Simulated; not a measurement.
# Ru (P6_3/mmc, 2 atoms in the cell): cost and accuracy of phonon frequencies

Which level is worth its cost for the vibrations of Ru (P6_3/mmc, 2 atoms in the cell)?

Calculated with an electronic-structure code; DFT PBEsol, scalar-relativistic, plane waves, PAW; PAW set soft_1, in the first sound run; inputs show where later runs differ.

## (1) The structure

The structure is hexagonal, space group P6_3/mmc (No. 194). The conventional cell has a = 2.706 Å, b = 2.706 Å, c = 4.282 Å, α = 90.00°, β = 90.00°, γ = 120.00°. Ru has 12 Ru at 2.65 to 2.71 Å nearest.

## (2) Bringing the structure to rest

The cell and atoms are relaxed, since residual forces and stress would shift the frequencies.

input.yaml reads:

```yaml
crystal:
  lattice:
    - [2.7058, 0.0, 0.0]
    - [-1.3529, 2.3432915376, 0.0]
    - [0.0, 0.0, 4.2819]
  atoms:
    - { symbol: Ru, position: [0.3333333333, 0.6666666667, 0.25] }
    - { symbol: Ru, position: [0.6666666667, 0.3333333333, 0.75] }
kpoints:
  mp_grid: { grid: [18, 18, 10] }
hamiltonian:
  xc: pbesol
  pseudopotentials: { kind: paw, paw: { folder: soft_1 }, xc_functional: pbe }
scf:
  occupations: { method: gaussian, width: 0.1 }
output:
  forces: true
  stress: true
  eigenvalues: true
relax:
  adjacent_minimum: "off"
  f_tol: 0.005
  max_steps: 80
  cell: { stress_tol: 0.05 }
```

Run with:

```bash
> dft run input.yaml --threads 8 --pin off --max-ram 16384MiB --backend cpu --events-out ev --progress --plain --runs-dir out
```

Numbers of over 12 decimals in the logs are rounded to 6 here.

Log:

```text
Engine: dft, aarch64-unknown-linux-gnu
Pseudopotentials: kind: paw
Pseudopotential: Ru, paw, valence charge 16, recommended cutoff 420 eV (normal), soft_1/Ru.paw
Functional definition: PBEsol
  exchange = pbesol_x
  correlation = pbesol_c
Crystal: 2 atoms, lattice volume = 27.149 Å³
Basis set: ecut = 420 eV, 537 PW (Γ), exchange–correlation on 40×40×60 points (8 copies of the dense FFT grid, shifted against one another)
Bands: 20, of which v1, the nominal top of the filled ones, is band 16 counted from 1 (15 counted from 0)
Symmetry: 24 space group operations
Space group: P63/mmc (ITA 194), of the structure as read, at distance tolerance 3.0e-5 Å
k-points: 222 of 3240
Non-local potential: Ru, projectors of the file, l = 0: 3, l = 1: 2, l = 2: 2, l = 3: 1
PAW form: soft (Blöchl's): semilocal exchange-correlation on the pseudo side does not see the compensation charge
PAW frozen core: Ru, regenerated for the run's functional, and the local potential with it (the file was generated under x = pbe(κ = 0.804, μ = 0.219515), c = pbe(β = 0.066725))
PAW one-centre angular grid: Ru, 590 points (default); XC on 64 Gauss nodes
Initial density: superposition of atomic densities (chi_scale 0.1, normalization cell)
Initial wavefunctions: pseudopotential atomic-orbital guess
Functional: x = pbesol(κ = 0.804, μ = 0.123457), c = pbesol(β = 0.046)
SCF iter   1: F=—  HF=-11634.582469 eV  |F-HF|=—  |Δ(HF+E_count)|=         —  Δρ=1.31e-1  dr2=4.49e0  ethr=3.10e-3  ⟨swp⟩=5.0  Hψ=17320  notcnv=0
preconditioner: auto → none  [metal: Δε(μ)=0.011 eV  Ē_g=6.225 eV  σ=0.100 eV  W_gap=0.06  n_scr=8 (ndim 8)  ℏωp=28.5 eV  f_vac=0.000  D(μ)=1.80/eV (n_scr^D=22)  sad-step TF]
SCF iter   2: F=—  HF=-11633.500338 eV  |F-HF|=—  |Δ(HF+E_count)|=    1.08e0  Δρ=7.02e-2  dr2=1.28e0  ethr=3.10e-3  ⟨swp⟩=2.3  Hψ=8958  notcnv=0  defer=50
SCF iter   3: F=—  HF=-11633.086307 eV  |F-HF|=—  |Δ(HF+E_count)|=   4.14e-1  Δρ=3.99e-3  dr2=1.66e-3  ethr=3.10e-3  ⟨swp⟩=2.0  Hψ=6969  notcnv=0  defer=50
SCF iter   4: F=—  HF=-11633.087952 eV  |F-HF|=—  |Δ(HF+E_count)|=   1.65e-3  Δρ=3.27e-4  dr2=6.97e-6  ethr=5.18e-6  ⟨swp⟩=2.5  Hψ=9909  notcnv=0  defer=47
SCF iter   5: F=—  HF=-11633.087951 eV  |F-HF|=—  |Δ(HF+E_count)|=   1.14e-6  Δρ=1.59e-4  dr2=4.42e-6  ethr=2.18e-8  ⟨swp⟩=2.0  Hψ=7974  notcnv=0  defer=47
SCF iter   6: F=—  HF=-11633.087950 eV  |F-HF|=—  |Δ(HF+E_count)|=   1.54e-6  Δρ=2.72e-5  dr2=1.09e-7  ethr=1.38e-8  ⟨swp⟩=3.0  Hψ=8122  notcnv=0  defer=47
SCF iter   7: F=-11633.087950 eV  HF=-11633.087950 eV  |F-HF|=9.13e-10  |Δ(HF+E_count)|=   4.17e-8  Δρ=3.50e-6  dr2=2.29e-9  ethr=3.13e-10  ⟨swp⟩=5.1  Hψ=15128  notcnv=0
SCF 1 converged in 7 iterations: F = -11633.087950 eV  dr2 = 2.29e-9
  greatest PAW one-centre occupation: 1.000 electrons in one spin orbital (limit 2), on the Ru atom at site 1 (counted from 0), in its partial waves of l = 0
relax step   1: F+E_penalty+E_count = -11633.08794969 eV  Δ(F+E_penalty+E_count) = +0.000e0 eV  max|allowed force component| = 2.660e-17 eV/Å  Δτ_max = 0.0000 Å  P = -6.305 GPa  Ω = 27.149 Å³  (7 SCF iters, dr2 threshold 1.00e-7 eV, accepted)
Crystal: 2 atoms, lattice volume = 26.075 Å³
Initial density: handed on by an earlier stage of this run
Initial wavefunctions: those handed on with the density
iter 1 solved again at ethr=6.49e-6 eV; its pass at ethr=3.10e-3 eV (dr2=2.08e-3 eV) is discarded
SCF iter   1: F=—  HF=-11633.086392 eV  |F-HF|=—  |Δ(HF+E_count)|=         —  Δρ=3.14e-3  dr2=1.65e-3  ethr=6.49e-6  ⟨swp⟩=1.0  Hψ=22943  notcnv=0
preconditioner: auto → none  [metal: Δε(μ)=0.003 eV  Ē_g=6.174 eV  σ=0.100 eV  W_gap=0.02  n_scr=8 (ndim 8)  ℏωp=29.1 eV  f_vac=0.000  D(μ)=1.71/eV (n_scr^D=22)]
SCF iter   2: F=—  HF=-11633.086163 eV  |F-HF|=—  |Δ(HF+E_count)|=   2.29e-4  Δρ=1.36e-3  dr2=1.68e-4  ethr=5.14e-6  ⟨swp⟩=2.0  Hψ=5962  notcnv=0
SCF iter   3: F=—  HF=-11633.086178 eV  |F-HF|=—  |Δ(HF+E_count)|=   1.47e-5  Δρ=3.03e-4  dr2=1.02e-5  ethr=5.24e-7  ⟨swp⟩=1.0  Hψ=4440  notcnv=0
iter 4 did not close the SCF: its close was put off for the readings that it lacked (scf_convergence_deferred on its scf_iter line)
SCF iter   4: F=-11633.086181 eV  HF=-11633.086181 eV  |F-HF|=2.22e-8  |Δ(HF+E_count)|=   2.95e-6  Δρ=2.75e-5  dr2=3.65e-8  ethr=3.19e-8  ⟨swp⟩=2.4  Hψ=7077  notcnv=0
iter 5 did not close the SCF: its close was put off for the readings that it lacked (scf_convergence_deferred on its scf_iter line)
SCF iter   5: F=-11633.086181 eV  HF=-11633.086181 eV  |F-HF|=1.18e-10  |Δ(HF+E_count)|=   4.32e-8  Δρ=1.27e-6  dr2=2.79e-10  ethr=1.14e-10  ⟨swp⟩=2.3  Hψ=7370  notcnv=0
SCF iter   6: F=-11633.086181 eV  HF=-11633.086181 eV  |F-HF|=1.82e-12  |Δ(HF+E_count)|=  1.02e-10  Δρ=2.48e-7  dr2=6.93e-12  ethr=1.00e-12  ⟨swp⟩=1.0  Hψ=11760  notcnv=0
SCF 2 converged in 6 iterations: F = -11633.086181 eV  dr2 = 6.93e-12
relax step   2: F+E_penalty+E_count = -11633.08618067 eV  Δ(F+E_penalty+E_count) = +1.769e-3 eV  max|allowed force component| = 4.626e-17 eV/Å  Δτ_max = 0.0000 Å  P = +7.878 GPa  Ω = 26.075 Å³  energy of the carried Pulay correction = +1.673e-3 eV  (6 SCF iters, dr2 threshold 2.00e-7 eV, rejected (line search))
Crystal: 2 atoms, lattice volume = 26.662 Å³
iter 1 solved again at ethr=1.44e-6 eV; its pass at ethr=3.10e-3 eV (dr2=4.59e-4 eV) is discarded
SCF iter   1: F=—  HF=-11633.098957 eV  |F-HF|=—  |Δ(HF+E_count)|=         —  Δρ=1.71e-3  dr2=4.96e-4  ethr=1.44e-6  ⟨swp⟩=1.1  Hψ=22821  notcnv=0
preconditioner: auto → none  [metal: Δε(μ)=0.003 eV  Ē_g=5.991 eV  σ=0.100 eV  W_gap=0.02  n_scr=8 (ndim 8)  ℏωp=28.8 eV  f_vac=0.000  D(μ)=1.77/eV (n_scr^D=22)]
SCF iter   2: F=—  HF=-11633.098895 eV  |F-HF|=—  |Δ(HF+E_count)|=   6.20e-5  Δρ=7.54e-4  dr2=5.29e-5  ethr=1.44e-6  ⟨swp⟩=2.0  Hψ=6008  notcnv=0
SCF iter   3: F=—  HF=-11633.098891 eV  |F-HF|=—  |Δ(HF+E_count)|=   3.32e-6  Δρ=1.63e-4  dr2=3.29e-6  ethr=1.65e-7  ⟨swp⟩=1.0  Hψ=4440  notcnv=0
SCF iter   4: F=—  HF=-11633.098892 eV  |F-HF|=—  |Δ(HF+E_count)|=   7.16e-7  Δρ=1.59e-5  dr2=1.24e-8  ethr=1.03e-8  ⟨swp⟩=2.1  Hψ=6429  notcnv=0
SCF iter   5: F=—  HF=-11633.098892 eV  |F-HF|=—  |Δ(HF+E_count)|=   1.53e-8  Δρ=6.14e-7  dr2=6.97e-11  ethr=3.86e-11  ⟨swp⟩=2.5  Hψ=8036  notcnv=0
SCF iter   6: F=-11633.098892 eV  HF=-11633.098892 eV  |F-HF|=0.00e0  |Δ(HF+E_count)|=  2.00e-11  Δρ=1.28e-7  dr2=1.66e-12  ethr=1.00e-12  ⟨swp⟩=5.7  Hψ=18830  notcnv=0
SCF 3 converged in 6 iterations: F = -11633.098892 eV  dr2 = 1.66e-12
relax step   3: F+E_penalty+E_count = -11633.09889220 eV  Δ(F+E_penalty+E_count) = -1.094e-2 eV  max|allowed force component| = 2.313e-17 eV/Å  Δτ_max = 0.0000 Å  P = -0.265 GPa  Ω = 26.662 Å³  energy of the carried Pulay correction = +7.491e-4 eV  (6 SCF iters, accepted)
[...]
relax step   4: F+E_penalty+E_count = -11633.09894028 eV  Δ(F+E_penalty+E_count) = -4.807e-5 eV  max|allowed force component| = 1.850e-17 eV/Å  Δτ_max = 0.0000 Å  P = -0.001 GPa  Ω = 26.642 Å³  energy of the carried Pulay correction = +7.799e-4 eV  (6 SCF iters, dr2 threshold 2.00e-7 eV, accepted)
Basis set: ecut = 420 eV, 537 PW (Γ), exchange–correlation on 36×36×60 points (8 copies of the dense FFT grid, shifted against one another)
Initial wavefunctions: pseudopotential atomic-orbital guess (no wavefunctions were taken with the density)
iter 1 solved again at ethr=1.66e-8 eV; its pass at ethr=3.10e-3 eV (dr2=5.30e-6 eV) is discarded
SCF iter   1: F=—  HF=-11633.098190 eV  |F-HF|=—  |Δ(HF+E_count)|=         —  Δρ=3.46e-5  dr2=3.49e-8  ethr=1.66e-8  ⟨swp⟩=3.6  Hψ=31925  notcnv=0
SCF iter   2: F=—  HF=-11633.098178 eV  |F-HF|=—  |Δ(HF+E_count)|=   1.11e-5  Δρ=1.68e-5  dr2=6.11e-9  ethr=1.09e-10  ⟨swp⟩=2.5  Hψ=7934  notcnv=0
SCF iter   3: F=—  HF=-11633.098178 eV  |F-HF|=—  |Δ(HF+E_count)|=   2.30e-8  Δρ=2.44e-6  dr2=2.61e-10  ethr=1.91e-11  ⟨swp⟩=2.9  Hψ=6732  notcnv=0
iter 4 did not close the SCF: its close was put off for the readings that it lacked (scf_convergence_deferred on its scf_iter line)
SCF iter   4: F=-11633.098178 eV  HF=-11633.098178 eV  |F-HF|=3.64e-12  |Δ(HF+E_count)|=  4.69e-10  Δρ=1.60e-7  dr2=1.13e-12  ethr=1.00e-12  ⟨swp⟩=2.9  Hψ=7997  notcnv=0
iter 5 did not close the SCF: its close was put off for the readings that it lacked (scf_convergence_deferred on its scf_iter line)
SCF iter   5: F=-11633.098178 eV  HF=-11633.098178 eV  |F-HF|=3.64e-12  |Δ(HF+E_count)|=  3.64e-12  Δρ=2.74e-8  dr2=1.31e-13  ethr=1.00e-12  ⟨swp⟩=1.0  Hψ=4440  notcnv=0
iter 6 did not close the SCF: its close was put off for the readings that it lacked (scf_convergence_deferred on its scf_iter line)
SCF iter   6: F=-11633.098178 eV  HF=-11633.098178 eV  |F-HF|=7.28e-12  |Δ(HF+E_count)|=  3.64e-12  Δρ=5.34e-9  dr2=2.13e-15  ethr=1.00e-12  ⟨swp⟩=1.0  Hψ=4440  notcnv=0
iter 7 did not close the SCF: its close was put off for the readings that it lacked (scf_convergence_deferred on its scf_iter line)
SCF iter   7: F=-11633.098178 eV  HF=-11633.098178 eV  |F-HF|=0.00e0  |Δ(HF+E_count)|=  3.64e-12  Δρ=1.70e-9  dr2=4.21e-16  ethr=1.00e-12  ⟨swp⟩=1.0  Hψ=4440  notcnv=0
SCF iter   8: F=-11633.098178 eV  HF=-11633.098178 eV  |F-HF|=1.82e-12  |Δ(HF+E_count)|=    0.00e0  Δρ=1.27e-10  dr2=3.31e-18  ethr=1.00e-12  ⟨swp⟩=1.9  Hψ=10789  notcnv=0
SCF 5 converged in 8 iterations: F = -11633.098178 eV  dr2 = 3.31e-18
relax step   5: F+E_penalty+E_count = -11633.09817846 eV  Δ(F+E_penalty+E_count) = +7.618e-4 eV  max|allowed force component| = 2.082e-17 eV/Å  Δτ_max = 0.0000 Å  P = -0.024 GPa  Ω = 26.642 Å³  stress off target by 2.87e-2 GPa  SCF on the basis re-selected at this cell (its energy is not comparable with the rows above)  (8 SCF iters)
basis re-selected at this cell: Δ(F+E_penalty+E_count) = +7.618e-4 eV, ΔP = -0.023 GPa vs the last step (what re-selecting the basis moved, of the pressure what is left beyond the Pulay correction that the steps carried, after the strain that the cell walked since its last selection, with what the two solves' SCF thresholds leave and, on support functions, any second-order correction that the steps lacked; it is no measure of the basis error at this ecutwfc). The dense FFT grid was sized anew with the basis: this SCF ran on 18×18×30 points, the steps before it on 20×20×30, so part of this shift can come from that change (see relax.cell in the input reference). [rest of the remark cut]
SCF converged after 8 iterations
Free energy (F): -11633.098178 eV
Harris-Foulkes:  -11633.098178 eV  (|F-HF|=1.82e-12)
Internal energy: -11633.089318 eV  (E = F + TS)
E sigma→0 (E₀):  -11633.093748 eV
Entropy (-TS):   -0.008861 eV (-4.430 meV/atom)
Fermi energy:    23.720504 eV
--- Per-component energies (eV) ---
  E_band       = -100.670251
  E_kinetic    = 921.638555
  E_local      = -2500.926624  (includes V_loc(G=0)·N_el)
  E_nonlocal   = 828.515652
  E_hartree    = 826.725419
  E_xc         = -338.989037
  E_vxc        = -430.099468  (∫ρ·V_xc dr)
  E_paw        = -6879.993261  (= ΣΔE_a)
  E_vpaw       = -573.250376  (= ΣTr[D̂ρ^β])
  E_aug_tail   = 0.001173  (compensation charges beyond the density's cutoff)
  E_ewald      = -4490.567788
  E_core_change = 0.506593  (= ΣΔE_core)
  E_smearing   = -0.008861  (= −TS)
  E_closure    = -0.000000  (closes the sum)
  Σ components = -11633.098178   (vs F -11633.098178, Δ=0.00e0)
--- Forces (eV/Å), atoms counted from 1 ---
  atom   1  Ru     0.00000000    -0.00000000    -0.00000000
  atom   2  Ru     0.00000000     0.00000000     0.00000000
  max |Σ_I F_I| component: 2.31e-17 eV/Å
--- Stress (GPa, compression-positive) ---
       -0.028727      -0.000000       0.000000
       -0.000000      -0.028727       0.000000
        0.000000       0.000000      -0.015486
  P = ⅓ Tr σ = -0.0243 GPa (-0.243 kbar)
--- Band table (eV; the first three rows and the last of 222) ---
  k-point 0: bands = [... 12 lower, 21.2354, 21.7527, 21.7527, 22.2894, 22.2894, 24.9583, 24.9583, 24.9889]
  k-point 1: bands = [... 12 lower, 21.1770, 21.6830, 21.6830, 22.4527, 22.4527, 24.6091, 24.9668, 24.9668]
  k-point 2: bands = [... 12 lower, 21.0214, 21.5016, 21.5016, 22.8445, 22.8445, 23.6796, 24.9603, 24.9603]
  k-point 221: bands = [... 12 lower, 20.9286, 20.9286, 22.5021, 22.5021, 25.0001, 25.0001, 32.3018, 32.3018]
--- Relaxed structure (4 steps of the walk, 3 accepted, 1 SCFs on fresh bases) ---
  F+E_penalty+E_count = -11633.09817846 eV   max|allowed force component| = 2.082e-17 eV/Å   (the final SCF, on the basis selected at the relaxed cell)
  cell:  # Å, volume = 26.6419 Å³
    - [2.689685, 0, 0.0]
    - [-1.344842, 2.329335, -5.571705922485859e-19]
    - [0.0, -1.0181186253133064e-18, 4.252380]
  atoms:
    - { symbol: Ru, position: [0.333333, 0.666667, 0.250000] }
    - { symbol: Ru, position: [0.666667, 0.333333, 0.750000] }
```

It took 7.2 s on 8 threads of Arm Neoverse N1, shared host; peak memory 0.43 GiB.

Relaxation path:

```
step  energy less that of the first step (eV)  largest force component (eV/Å)  pressure (GPa)  volume (Å³)
   1                                   0.0000                          0.0000           -6.31        27.15
   2                                   0.0018                          0.0000            7.88        26.08
   3                                  -0.0109                          0.0000           -0.26        26.66
   4                                  -0.0110                          0.0000            0.00        26.64
  5*                                  -0.0102                          0.0000           -0.02        26.64
```

Relaxation steps marked * repeat the geometry before them on a plane-wave basis chosen anew for their cell, so energy and pressure can jump there. Relaxation step 2 was tried and not accepted.

Forces are held to the 24 operations that the run works with; a distortion that breaks them can't arise in this run.

```csv
"conventional cell, symmetrised",before,after,change
a (Å),2.706,2.690,-0.6 %
b (Å),2.706,2.690,-0.6 %
c (Å),4.282,4.252,-0.7 %
volume (Å³/atom),13.57,13.32,-1.9 %
```

The relaxed structure:

```xyz
2
Lattice="2.6897 0.0000 0.0000 -1.3448 2.3293 0.0000 0.0000 0.0000 4.2524" Properties=species:S:1:pos:R:3 pbc="T T T"
Ru    0.0000    1.5529    1.0631
Ru    1.3448    0.7764    3.1893
```

Numbers from this step:

* pressure: -0.02431 GPa
* volume per atom: 13.32 Å³
* gap on the k-mesh: 0 eV

In this step the volume went from 13.57 to 13.32 Å³/atom.

## (3) Relaxing to small forces for the phonons

Phonons need a cell at rest on their own settings, so the relaxation is repeated with tight tolerances on forces and stress, using the mesh and the filling of the phonon run that follows.

input.yaml reads:

```yaml
crystal:
  lattice:
    - [2.6896847676, 0.0, 0.0]
    - [-1.3448423838, 2.3293353369, 0.0]
    - [0.0, 0.0, 4.2523798017]
  atoms:
    - { symbol: Ru, position: [0.3333333333, 0.6666666667, 0.25] }
    - { symbol: Ru, position: [0.6666666667, 0.3333333333, 0.75] }
kpoints:
  mp_grid: { grid: [18, 18, 12] }
hamiltonian:
  xc: pbesol
  pseudopotentials: { kind: paw, paw: { folder: soft_1 }, xc_functional: pbe }
scf:
  occupations: { method: methfessel_paxton, width: 0.2 }
output:
  forces: true
  stress: true
  eigenvalues: true
  write_density: true
  write_potential: true
  elf: true
  volumetric_format: npy
relax:
  adjacent_minimum: "off"
  f_tol: 0.001
  max_steps: 60
  cell: { stress_tol: 0.01 }
```

Log:

```text
[...]
Crystal: 2 atoms, lattice volume = 26.642 Å³
Basis set: ecut = 420 eV, 537 PW (Γ), exchange–correlation on 36×36×60 points (8 copies of the dense FFT grid, shifted against one another)
Bands: 20, of which v1, the nominal top of the filled ones, is band 16 counted from 1 (15 counted from 0)
Symmetry: 24 space group operations
[...]
k-points: 259 of 3888
[...]
k-point 258: bands = [... 12 lower, 20.9317, 20.9317, 22.5060, 22.5060, 25.0001, 25.0001, 32.3014, 32.3014]
--- Relaxed structure (3 steps of the walk, 3 accepted, 1 SCFs on fresh bases) ---
[...]
cell:  # Å, volume = 26.6387 Å³
    - [2.690499, 0.0, 0.0]
    - [-1.345250, 2.330041, 0.0]
    - [0.0, 0.0, 4.249296]
  atoms:
    - { symbol: Ru, position: [0.333333, 0.666667, 0.250000] }
    - { symbol: Ru, position: [0.666667, 0.333333, 0.750000] }
[key lines of the parts left out:]
SCF converged after 5 iterations
Free energy (F): -11633.095649 eV
Fermi energy:    23.734907 eV
P = ⅓ Tr σ = 0.0005 GPa (0.005 kbar)
```

The job ended after 6.3 s (8 threads; peak memory 0.44 GiB; 44 s of CPU time).

Little changed from the start: no atom moved by 0.005 Å and no cell edge by 0.1 %.

This step gave:

| Property | Result |
| --- | --- |
| pressure | 4.99e-4 GPa |

ELF in the ac plane at fractional y = 0.333, with atoms of Ru within 0.2 Å of it. It is the smooth field of the valence electrons, not physical close to the nuclei.

Ten even steps from '_' (0.21) to '@' (0.61):
```
..::::::........::----::....
__..::::____::++######**==::
..__::..__::++%%@@@@@@@@##==
::..::....--##@@@@@@@@@@@@**
--..::....==%%@@%%**##@@@@##
--..::....==%%@@%%**##@@@@##
::..::....--##@@@@@@@@@@@@**
..__::..__::++%%@@@@@@@@##==
__..::::____::++######**==::
..::::::........::----::....
::........::....________....
..________..::::........::::
__________....::::::::::::..
..::::::::......::::::::..__
::======--::......::::..__..
--++**++==--..__........__..
--++**++==--..__........__..
::======--::......::::..__..
..::::::::......::::::::..__
__________....::::::::::::..
..________..::::........::::
::........::....________....
```
Columns run along a (2.7 Å), rows up along c (4.2 Å). Atoms in or near the plane, at fractional coordinates: Ru at (0.67, 0.75).

Valence density in the ac plane at fractional y = 0.333, with atoms of Ru within 0.2 Å of it. It is the smooth field of the valence electrons, not physical close to the nuclei.

Ten even steps from '0' (0 e/Å³) to '9' (12 e/Å³):
```
00000000000000
00000001222100
00000012455320
00000024687631
00000135899742
00000135899742
00000024687631
00000012455320
00000001222100
00000000000000
00000000000000
00000000000000
00000000000000
00000000000000
00110000000000
01111000000000
01111000000000
00110000000000
00000000000000
00000000000000
00000000000000
00000000000000
```
Columns run along a (2.7 Å), rows up along c (4.2 Å). Atoms in or near the plane, at fractional coordinates: Ru at (0.67, 0.75).

Electrostatic potential energy in the ac plane at fractional y = 0.333, with atoms of Ru within 0.2 Å of it. With pseudopotentials it is smooth inside the atoms' cores, unlike the true potential.

Ten even steps from '_' (-72 eV) to '@' (24 eV):
```
@@@@@@@@@@@@@@%%######%%%%@@
@@@@@@@@@@@@%%**++====++##%%
%%@@@@@@@@%%**==::....::==##
%%@@@@@@@@##==::______..--++
##@@@@@@%%##==..________::++
##@@@@@@%%##==..________::++
%%@@@@@@@@##==::______..--++
%%@@@@@@@@%%**==::....::==##
@@@@@@@@@@@@%%**++====++##%%
@@@@@@@@@@@@@@%%######%%%%@@
@@@@@@@@@@@@@@@@@@@@@@@@@@@@
@@@@@@@@@@@@@@@@@@@@@@@@@@@@
@@@@@@@@@@@@@@@@@@@@@@@@@@@@
%%%%##%%%%@@@@@@@@@@@@@@@@@@
%%##****##%%@@@@@@@@@@@@@@@@
##********%%@@@@@@@@@@@@@@%%
##********%%@@@@@@@@@@@@@@%%
%%##****##%%@@@@@@@@@@@@@@@@
%%%%##%%%%@@@@@@@@@@@@@@@@@@
@@@@@@@@@@@@@@@@@@@@@@@@@@@@
@@@@@@@@@@@@@@@@@@@@@@@@@@@@
@@@@@@@@@@@@@@@@@@@@@@@@@@@@
```
Columns run along a (2.7 Å; values clipped at the 3rd and 97th percentile), rows up along c (4.2 Å). Atoms in or near the plane, at fractional coordinates: Ru at (0.67, 0.75).

The forces vanish by symmetry and the pressure is 0.000 GPa, within the tolerances set. The cell now holds 13.32 Å³/atom.

(Part 1 of 3 ends here.)

[Logs are printed without paths, hosts, clocks, repeated set-up lines and the standing remarks that a program may print on its own settings, such as how far it seeks lower states.]

[Hosts, paths, dates, database ids (printed as entryN), source tags and the programs' standing remarks are cut or masked in the printed files.]
